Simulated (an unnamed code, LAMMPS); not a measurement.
## Al2O3 with crystalline order left by the classical run (155 atoms): a reference run and its variants

Density of this cell: 3.18 g/cm³. The cell holds 155 atoms: 62 Al and 93 O. Cell: a = 11.819 Å, b = 11.819 Å, c = 11.819 Å, α = 90.0°, β = 90.0°, γ = 90.0°. 155 atoms (62 Al, 93 O) placed at random at 3.18 g/cm³, melted at 5000 K for 10 ps at fixed volume with the Morse and Coulomb pair potential with partial charges (Pedone, Malavasi, Menziani, Cormack and Segre, J. Phys. Chem. B 110, 11780 (2006)). Quenched from 5000 K to 300 K at 20 K/ps and fixed volume, held 5 ps, then minimised at fixed cell.

Geometry: as built.

Reference run: Kohn-Sham DFT, PBE, PAW (set soft_2), plane waves (unnamed code), cutoff 420 eV, Γ point, fermi-dirac smearing of 0.05 eV.

| Quantity | Value |
| --- | --- |
| r.m.s. force component | 0.4089 eV/Å |
| pressure | -3.159 GPa |
| gap (highest filled to lowest empty level) | 3.159 eV |
| SCF cycles | 10 |
| time | 56 s on 4 threads of Arm Neoverse V1, shared host |

**Question.** The same geometry is run again with each of these changes. How far do the results move, and how long does each run take?
- cutoff 300 eV
- dispersion D3(BJ)+ATM
- support functions medium
- support functions low
- functional HSE06
- cutoff 350 eV
- k-mesh 2×2×2
- functional BLYP
- hamiltonian.xc = "revpbe", scf.occupations.method = "gaussian" and scf.occupations.width = 0.005

Each row is set against the plane-wave reference (Kohn-Sham DFT, PBE, PAW (set soft_2), plane waves; r.m.s. force component 0.409 eV/Å). Energies are set beside the reference only for runs with its functional, potentials and electron count. The program adds a Pulay correction for the finite basis to its stress, so pressure follows the cutoff otherwise than in a code without one. Times are for 4 threads of Arm Neoverse V1, shared host. The reference's time includes ELF and grids, which some other runs skip.

| run | Δ force, r.m.s. (meV/Å) | share of r.m.s. force (%) | Δ energy (meV/atom) | Δ pressure (GPa) | Δ gap (eV) | cycles | time | host memory (GiB) |
| --- | --- | --- | --- | --- | --- | --- | --- | --- |
| reference | - | - | - | - | - | 10 | 56 s | 2.4 |
| cutoff 300 eV | 52.2 | 12.8 | 269 | -0.239 | -0.051 | 10 | 39 s | 1.7 |
| dispersion D3(BJ)+ATM | 5.41 | 1.32 | - | -2.60 | 0 | 10 | 55 s | 2.4 |
| support functions medium | 0.9 | 0.22 | -4.34 | -0.0029 | 5.0e-4 | 13 | 4.2 min | 4.6 |
| support functions low | 0.934 | 0.229 | -4.34 | -0.003 | 6.0e-4 | 12 | 3.9 min | 4.6 |
| functional HSE06 | 89.5 | 21.9 | - | -6.23 | 1.69 | 15 | 15 min | 6.7 |
| cutoff 350 eV | 10.7 | 2.61 | 54.0 | -0.132 | -0.0117 | 10 | 50 s | 1.9 |
| k-mesh 2×2×2 | 3.60 | 0.881 | -1.35 | -0.001 | 0.0044 | 10 | 11 min | 6.5 |
| functional BLYP | 36.8 | 8.99 | - | 2.48 | 0.150 | 10 | 57 s | 2.4 |
| hamiltonian.xc = "revpbe", scf.occupations.method = "gaussian" and scf.occupations.width = 0.005 | 32.4 | 7.93 | - | 3.04 | 0.100 | 10 | 52 s | 2.4 |

Among the changes of functional, dispersion, potentials or spin set against this reference that can be judged, functional HSE06 moves the forces most, by 90 meV/Å r.m.s. (22 %). Left aside, for changing more than the model or being in doubt: hamiltonian.xc = "revpbe", scf.occupations.method = "gaussian" and scf.occupations.width = 0.005 (32 meV/Å). Among numerical settings the force difference runs from 0.9 meV/Å (support functions medium) to 52 meV/Å (cutoff 300 eV). At 155 atoms the fastest of the runs at a preset level, support functions low, takes roughly 4.2 times the time of plane waves (whose run also made extra analyses, so the like-for-like ratio is larger), in 12 SCF cycles against 10. Differences between support functions and plane waves include what basis error the plane-wave run still has. The gap changes by +1.69 eV with HSE06. 

[Hosts, paths, dates, database ids (printed as entryN), source tags and the programs' standing remarks are cut or masked in the printed files.]
